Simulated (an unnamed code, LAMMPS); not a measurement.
# How settings change the result for aqueous Cd2+ and Cl-, 2.5 mol of salt per kg of water at 300 K (141 atoms)

Aim: see how far forces, energy, pressure and gap of aqueous Cd2+ and Cl-, 2.5 mol of salt per kg of water at 300 K (141 atoms) move when the settings change, and what each change costs. A setting counts as converged where the r.m.s. difference of forces stays under 1 % of the r.m.s. force.

Program: the unnamed code. Level of theory: Kohn-Sham DFT, PBE+D3(BJ), PAW (set soft_2), plane waves. Results are calculated unless marked as measured.

Most raw output is cut from this account.

### 1. The structure

The cell holds 141 atoms: 45 O, 90 H, 2 Cd and 4 Cl. Cell: a = 11.231 Å, b = 11.231 Å, c = 11.231 Å, α = 90.0°, β = 90.0°, γ = 90.0°. 45 H2O, 2 Cd2+, 4 Cl- placed at random, at 1.38 g/cm³; overlaps pushed apart, then 10 ps at 420 K with divalent ions of Li, Roberts, Chakravorty and Merz (J. Chem. Theory Comput. 9, 2733 (2013)); Joung-Cheatham ions (J. Phys. Chem. B 112, 9020 (2008)); SPC/E water (Berendsen, Grigera and Straatsma, J. Phys. Chem. 91, 6269 (1987)). Snapshot after 20 ps at 300 K and fixed volume.

Limits known from the start: The network of contacts between molecules at the start is that of the classical potential that made the cell, and needn't be the one that DFT or experiment would give. The density was typed from a rule of thumb and may lie off the real one at this temperature. Only the Γ point is sampled in the main run, in a cell whose shortest periodic width is 11 Å.

### 2. Making the structure

A classical potential makes the cell.

This step: classical MD, divalent ions of Li, Roberts, Chakravorty and Merz (J. Chem. Theory Comput. 9, 2733 (2013)); Joung-Cheatham ions (J. Phys. Chem. B 112, 9020 (2008)); SPC/E water (Berendsen, Grigera and Straatsma, J. Phys. Chem. 91, 6269 (1987)) (LAMMPS 22 Jul 2025 - Update 4).

in.lmp

```
# aqueous Cd2+ and Cl-, 2.5 mol of salt per kg of water
units real
atom_style full
boundary p p p
bond_style harmonic
angle_style harmonic
dihedral_style opls
improper_style harmonic
special_bonds lj 0 0 0.5 coul 0 0 0.75
read_data data.lmp
neigh_modify delay 0 every 1 check yes one 4000
comm_modify cutoff 12.0
timestep 0.5
thermo_style custom step time temp pe press density
thermo_modify norm yes
# push overlapping molecules apart
pair_style soft 2.6
pair_coeff * * 0.0
variable a equal ramp(1,60)
fix ad all adapt 1 pair soft a * * v_a
velocity all create 420 358489 mom yes dist gaussian
fix lim all nve/limit 0.03
fix lan all langevin 420 420 50 358490 zero yes
thermo 1000
run 3000 post no
unfix ad
pair_style lj/cut/coul/long 9.0
pair_modify mix arithmetic tail yes
pair_coeff 1 1 0.1553 3.1660   # O
pair_coeff 2 2 0.0000 1.0000   # H
pair_coeff 3 3 0.0177 2.5159   # Cd
pair_coeff 4 4 0.0128 4.8305   # Cl
kspace_style pppm 1.0e-4
thermo 100
# [... 17 lines left out ...]
compute msd all msd com yes
thermo 5000
fix md all nvt temp 300 300 100
run 20000 post no
print "== T300: mean square displacement over the hold $(c_msd[4]:%.2f) A^2"
unfix md
uncompute msd
write_dump all custom T300.dump id type xs ys zs modify sort id
```

Started as:

```console
$ lmp -in in.lmp -log none -nocite
```

The input also reads data.lmp (atoms, bonds and types; not printed here).

### 3. Plane-wave single point

The first run fixes the reference, at a cutoff of 420 eV.

input.yaml

```yaml
crystal:
  lattice:
    - [11.23103, 0.0, 0.0]
    - [0.0, 11.23103, 0.0]
    - [0.0, 0.0, 11.23103]
  atoms:
    - { symbol: O, position: [0.58325, 0.45432, 0.89967] }
    - { symbol: H, position: [0.59065, 0.52346, 0.84406] }
    - { symbol: H, position: [0.50814, 0.46208, 0.94685] }
    - { symbol: O, position: [0.74466, 0.88118, 0.50448] }
    - { symbol: H, position: [0.83036, 0.9053, 0.50352] }
    - { symbol: H, position: [0.73648, 0.79932, 0.47041] }
    - { symbol: O, position: [0.86655, 0.41554, 0.32814] }
    - { symbol: H, position: [0.88685, 0.33302, 0.35474] }
    - { symbol: H, position: [0.77854, 0.42212, 0.31638] }
    - { symbol: O, position: [0.02995, 0.53371, 0.50426] }
    - { symbol: H, position: [0.96775, 0.58586, 0.54088] }
    - { symbol: H, position: [0.09662, 0.52195, 0.56209] }
    - { symbol: O, position: [0.27539, 0.82417, 0.18] }
    - { symbol: H, position: [0.26517, 0.74474, 0.21891] }
    - { symbol: H, position: [0.26102, 0.8164, 0.09247] }
    - { symbol: O, position: [0.54581, 0.0411, 0.54264] }
    - { symbol: H, position: [0.61407, 0.98671, 0.525] }
    - { symbol: H, position: [0.51822, 0.02794, 0.62627] }
    - { symbol: O, position: [0.34907, 0.49026, 0.99946] }
    - { symbol: H, position: [0.352, 0.50499, 0.08722] }
    - { symbol: H, position: [0.30445, 0.5563, 0.95976] }
    - { symbol: O, position: [0.88892, 0.59181, 0.70395] }
    - { symbol: H, position: [0.93565, 0.55489, 0.77014] }
    - { symbol: H, position: [0.86407, 0.67402, 0.72742] }
    - { symbol: O, position: [0.95446, 0.99472, 0.03433] }
    - { symbol: H, position: [0.02542, 0.01763, 0.083] }
    - { symbol: H, position: [0.94674, 0.90603, 0.03303] }
    - { symbol: O, position: [0.63273, 0.39263, 0.2903] }
    - { symbol: H, position: [0.57203, 0.38358, 0.35482] }
    - { symbol: H, position: [0.61933, 0.33043, 0.22802] }
    - { symbol: O, position: [0.591, 0.21945, 0.09576] }
    - { symbol: H, position: [0.63237, 0.14293, 0.11476] }
    [... 103 atom lines left out ...]
    - { symbol: Cd, position: [0.03425, 0.50665, 0.31799] }
    - { symbol: Cd, position: [0.33091, 0.99586, 0.21856] }
    - { symbol: Cl, position: [0.24705, 0.57193, 0.299] }
    - { symbol: Cl, position: [0.10885, 0.60698, 0.90846] }
    - { symbol: Cl, position: [0.53226, 0.75669, 0.92131] }
    - { symbol: Cl, position: [0.11815, 0.05326, 0.26241] }
kpoints:
  mp_grid: { grid: [1, 1, 1] }
hamiltonian:
  xc: pbe
  dispersion: d3bj
scf:
  occupations: { method: fermi_dirac, width: 0.025 }
output:
  forces: true
  stress: true
  populations: true
  dos:
    method: { smearing: { sigma: 0.15 } }
    de: 0.1
    projected: { site_lists: { Cd: [Cd], Cl: [Cl], H: [H], O: [O] } }
  eigenvalues: true
  write_density: true
  write_potential: true
  volumetric_format: npy
  elf: true
```

Started as:

```console
$ dft run input.yaml --threads 8 --pin off --max-ram 15872MiB --backend cpu --events-out ev --progress --plain --runs-dir out
```

Wall time 10 s (8 threads of Intel Xeon Platinum 8375C at 2.90GHz (Ice Lake), shared host); peak memory 1.9 GiB; 58 s of CPU time.

The run gave:

- free energy: -47819.0099 eV
- free energy per atom: -339.1419 eV/atom
- SCF cycles: 9
- pressure: -0.5107 GPa
- r.m.s. force component: 0.6093 eV/Å
- longest force: 2.973 eV/Å
- Fermi energy: 0.7985 eV
- gap (highest filled to lowest empty level): 3.938 eV
- spilling of the projection: 0.009742

The r.m.s. force component of 0.61 eV/Å and the pressure of -0.51 GPa set the scale for the differences below.

### 4. Functional revPBE+D3(BJ)

This functional strengthens the gradient correction of exchange, which tends to weaken binding against PBE. Besides, the parameters of the dispersion term change with the functional.

This step: Kohn-Sham DFT, revPBE+D3(BJ), PAW (set soft_2), plane waves (unnamed code).

input.yaml, the sections that differ from step 3:

```yaml
hamiltonian:
  xc: revpbe
  dispersion: d3bj
output:
  forces: true
  stress: true
  populations: true
  dos:
    method: { smearing: { sigma: 0.08 } }
    de: 0.1
    projected: { site_lists: { Cd: [Cd], Cl: [Cl], H: [H], O: [O] } }
  eigenvalues: true
# crystal, kpoints, scf: as in step 3
```

It took 7.9 s on 8 threads; peak memory 1.9 GiB.

Forces differ from the reference by 57 meV/Å r.m.s., 9.4 % of their size; the pressure by +0.29 GPa and the gap by +0.25 eV.

### 5. Support functions high

With localised support functions most steps grow linearly with size, though the diagonalisation grows faster unless the density matrix is cut; this run measures error and cost at this size. Besides, the program derives a nominal cutoff of 631 eV for this run, against the reference's 420.

This step: Kohn-Sham DFT, PBE+D3(BJ), PAW (set soft_2), localised support functions (high) (unnamed code).

input.yaml, as its differences from that of step 4:

```diff
@@ -10,3 +10,3 @@
 hamiltonian:
-  xc: revpbe
+  xc: pbe
   dispersion: d3bj
@@ -14,2 +14,4 @@
   occupations: { method: fermi_dirac, width: 0.025 }
+  eigensolver: { kind: { support_functions: { accuracy: high } } }
+  max_iter: 150
 output:
```

Wall time 3.5 min (8 threads); peak memory 8.5 GiB; 26 min of CPU time.

The program notes that the band table was not solved further than the SCF left it and it switched symmetry off.

Keys that differ from the reference: support_functions.accuracy = "high" and scf.max_iter = 150.

Forces differ from the reference by 12 meV/Å r.m.s., 2.0 % of their size, over a tolerance of 1 %; the energy by -5.8 meV/atom and the pressure by -0.080 GPa. It took 3.5 min and 18 cycles; the reference's time can't be set against it, since the two runs asked for unlike analyses.

### 6. RPW86 exchange with PBE correlation+rVV10

The model changes to rPW86 exchange with PBE correlation+rVV10: the semilocal functional is swapped along with the treatment of dispersion, so the differences belong to both.

This step: Kohn-Sham DFT, rPW86 exchange with PBE correlation+rVV10, PAW (set soft_2), plane waves (unnamed code).

input.yaml, the sections that differ from step 5:

```yaml
hamiltonian:
  xc: { exchange: rpw86, correlation: pbe }
  dispersion: rvv10
scf:
  occupations: { method: fermi_dirac, width: 0.025 }
output:
  forces: true
  stress: true
  populations: true
  dos:
    method: { smearing: { sigma: 0.1 } }
    de: 0.1
    projected: { site_lists: { Cd: [Cd], Cl: [Cl], H: [H], O: [O] } }
  eigenvalues: true
# crystal, kpoints: as in step 5
```

Run time: 15 s. Hardware: 8 threads; peak memory 2.4 GiB.

Keys that differ from the reference: hamiltonian.dispersion = "rvv10", hamiltonian.xc removed, hamiltonian.xc.correlation = "pbe" and hamiltonian.xc.exchange = "rpw86".

Forces differ from the reference by 51 meV/Å r.m.s., 8.4 % of their size; the pressure by +0.37 GPa and the gap by -0.33 eV. It took 15 s and 9 cycles; the reference's time can't be set against it, since the two runs asked for unlike analyses.

### 7. K-mesh 2×2×2

A denser mesh tests the sampling of the Brillouin zone.

This step: Kohn-Sham DFT, PBE+D3(BJ), PAW (set soft_2), plane waves (unnamed code).

input.yaml, the sections that differ from step 6:

```yaml
kpoints:
  mp_grid: { grid: [2, 2, 2] }
hamiltonian:
  xc: pbe
  dispersion: d3bj
output:
  forces: true
  stress: true
  populations: intrinsic
  dos:
    method: { smearing: { sigma: 0.1 } }
    de: 0.1
    projected: { site_lists: { Cd: [Cd], Cl: [Cl], H: [H], O: [O] } }
  eigenvalues: true
# crystal, scf: as in step 6
```

Wall time 62 s (8 threads); peak memory 13 GiB.

The program notes that it cut back its work space to fit the memory limit.

Forces differ from the reference by 1.3 meV/Å r.m.s., 0.22 % of their size, well within a tolerance of 1 %; the energy by -0.22 meV/atom. It took 62 s and 9 cycles; the reference's time can't be set against it, since the two runs asked for unlike analyses.

### 8. Cutoff 300 eV

The basis is cut, and this run measures the price in accuracy. It goes from 420 to 300 eV.

input.yaml, as its differences from that of step 7:

```diff
@@ -8,3 +8,3 @@
 kpoints:
-  mp_grid: { grid: [2, 2, 2] }
+  mp_grid: { grid: [1, 1, 1] }
 hamiltonian:
@@ -17,3 +17,3 @@
   stress: true
-  populations: intrinsic
+  populations: true
   dos:
@@ -23 +23,3 @@
   eigenvalues: true
+basis:
+  ecutwfc: "300 eV"
```

Elapsed: 5.6 s, on 8 threads; peak memory 1.3 GiB.

The program notes that the cutoff lies under the one recommended for these potentials.

Forces differ from the reference by 18 meV/Å r.m.s., 2.9 % of their size, over a tolerance of 1 %; the energy by +166 meV/atom, the pressure by -0.14 GPa and the gap by -0.021 eV. The setting is coarser than the default on purpose.

### 9. Functional RPBE+D3(BJ)

This step: Kohn-Sham DFT, RPBE+D3(BJ), PAW (set soft_2), plane waves (unnamed code).

input.yaml, the sections that differ from step 8:

```yaml
hamiltonian:
  xc: rpbe
  dispersion: d3bj
output:
  forces: true
  stress: true
  populations: intrinsic
  dos:
    method: { smearing: { sigma: 0.15 } }
    de: 0.1
    projected: { site_lists: { Cd: [Cd], Cl: [Cl], H: [H], O: [O] } }
  eigenvalues: true
# crystal, kpoints, scf: as in step 8
# basis: removed
```

It took 7.5 s on 8 threads; peak memory 1.9 GiB; 51 s of CPU time.

Forces differ from the reference by 66 meV/Å r.m.s., 11 % of their size; the pressure by +0.15 GPa and the gap by +0.21 eV.

### 10. Functional PBEsol+D3(BJ)

PBEsol restores the gradient expansion of exchange for slowly varying densities and usually gives shorter bonds in solids than PBE. Besides, the parameters of the dispersion term change with the functional.

This step: Kohn-Sham DFT, PBEsol+D3(BJ), PAW (set soft_2), plane waves (unnamed code).

input.yaml, the sections that differ from step 9:

```yaml
hamiltonian:
  xc: pbesol
  dispersion: d3bj
output:
  forces: true
  stress: true
  populations: true
  dos:
    method: { smearing: { sigma: 0.1 } }
    de: 0.1
    projected: { site_lists: { Cd: [Cd], Cl: [Cl], H: [H], O: [O] } }
  eigenvalues: true
# crystal, kpoints, scf: as in step 9
```

Wall time 7.3 s (8 threads); peak memory 1.9 GiB; 50 s of CPU time.

Forces differ from the reference by 118 meV/Å r.m.s., 19 % of their size; the pressure by -0.64 GPa and the gap by -0.056 eV.

### 11. Cutoff 500 eV

A higher cutoff tests whether the basis of the reference is converged. It goes from 420 to 500 eV.

This step: Kohn-Sham DFT, PBE+D3(BJ), PAW (set soft_2), plane waves (unnamed code).

input.yaml, the sections that differ from step 10:

```yaml
hamiltonian:
  xc: pbe
  dispersion: d3bj
output:
  forces: true
  stress: true
  populations: true
  dos:
    method: { smearing: { sigma: 0.15 } }
    de: 0.1
    projected: { site_lists: { Cd: [Cd], Cl: [Cl], H: [H], O: [O] } }
  eigenvalues: true
basis:
  ecutwfc: "500 eV"
# crystal, kpoints, scf: as in step 10
```

It took 8.9 s on 8 threads; peak memory 2.4 GiB.

Forces differ from the reference by 5.9 meV/Å r.m.s., 0.96 % of their size, within a tolerance of 1 %; the energy by -3.8 meV/atom and the pressure by -0.037 GPa.

### 12. A run with a doubtful setting

The input is spoilt on purpose; the run shows how that looks.

input.yaml, the sections that differ from step 11:

```yaml
scf:
  occupations: { method: fermi_dirac, width: 0.025 }
  convergence: { dr2_threshold: -1.0e-06 }
  max_iter: 100
output:
  forces: true
# crystal, kpoints, hamiltonian: as in step 11
# basis: removed
```

The job ended after 0.03 s (8 threads; peak memory 0.042 GiB).

The run ended with an error.

The program's message: “Error: invalid value for `scf.convergence.dr2_threshold`: must be finite and > 0; got -0.000001 eV”

The fault in the input: a threshold that can't be met (scf.convergence.dr2_threshold = -1e-06). The fix is to take out scf.convergence.dr2_threshold.

### 13. Another setting: basis.ecutwfc = "300 eV"

Changed here: basis.ecutwfc = "300 eV".

input.yaml, the sections that differ from step 12:

```yaml
scf:
  occupations: { method: fermi_dirac, width: 0.025 }
output:
  forces: true
  stress: true
  populations: true
  dos:
    method: { smearing: { sigma: 0.1 } }
    de: 0.1
    projected: { site_lists: { Cd: [Cd], Cl: [Cl], H: [H], O: [O] } }
  eigenvalues: true
basis:
  ecutwfc: "300 eV"
# crystal, kpoints, hamiltonian: as in step 12
```

It took 5.3 s on 8 threads; peak memory 1.3 GiB; 35 s of CPU time.

Forces differ from the reference by 18 meV/Å r.m.s., 2.9 % of their size, over a tolerance of 1 %; the energy by +166 meV/atom, the pressure by -0.14 GPa and the gap by -0.021 eV.

### 14. The ladder side by side

Each row is set against the plane-wave reference (Kohn-Sham DFT, PBE+D3(BJ), PAW (set soft_2), plane waves; r.m.s. force component 0.609 eV/Å). Energies are set beside the reference only for runs with its functional, potentials and electron count. The program adds a Pulay correction for the finite basis to its stress, so pressure follows the cutoff otherwise than in a code without one. Times are for 8 threads of Intel Xeon Platinum 8375C at 2.90GHz (Ice Lake), shared host. The reference's time includes ELF and grids, which some other runs skip.

```
                                      run  Δ force, r.m.s. (meV/Å)  share of r.m.s. force (%)  Δ energy (meV/atom)  Δ pressure (GPa)  Δ gap (eV)  cycles     time  host memory (GiB)
                                reference                        -                          -                    -                 -           -       9     10 s                1.9
                 functional revPBE+D3(BJ)                     57.2                       9.39                    -             0.294       0.246       9    7.9 s                1.9
                   support functions high                     12.2                       2.00                -5.80           -0.0796      0.0011      18  3.5 min                8.5
rPW86 exchange with PBE correlation+rVV10                     50.9                       8.36                    -             0.369      -0.333       9     15 s                2.4
                             k-mesh 2×2×2                     1.34                      0.221               -0.224           -0.0054      -0.004       9     62 s                 13
                            cutoff 300 eV                     17.8                       2.91                  166            -0.144     -0.0213      10    5.6 s                1.3
                   functional RPBE+D3(BJ)                     66.0                       10.8                    -             0.151       0.207       9    7.5 s                1.9
                 functional PBEsol+D3(BJ)                      118                       19.4                    -            -0.640     -0.0561       9    7.3 s                1.9
                            cutoff 500 eV                     5.87                      0.964                -3.81           -0.0368      0.0011       9    8.9 s                2.4
                 basis.ecutwfc = "300 eV"                     17.8                       2.91                  166            -0.144     -0.0213      10    5.3 s                1.3
```

(Part 1 of 2 ends here.)

[Logs are printed without paths, hosts, clocks, repeated set-up lines and the standing remarks that a program may print on its own settings, such as how far it seeks lower states.]

[Hosts, paths, dates, database ids (printed as entryN), source tags and the programs' standing remarks are cut or masked in the printed files.]
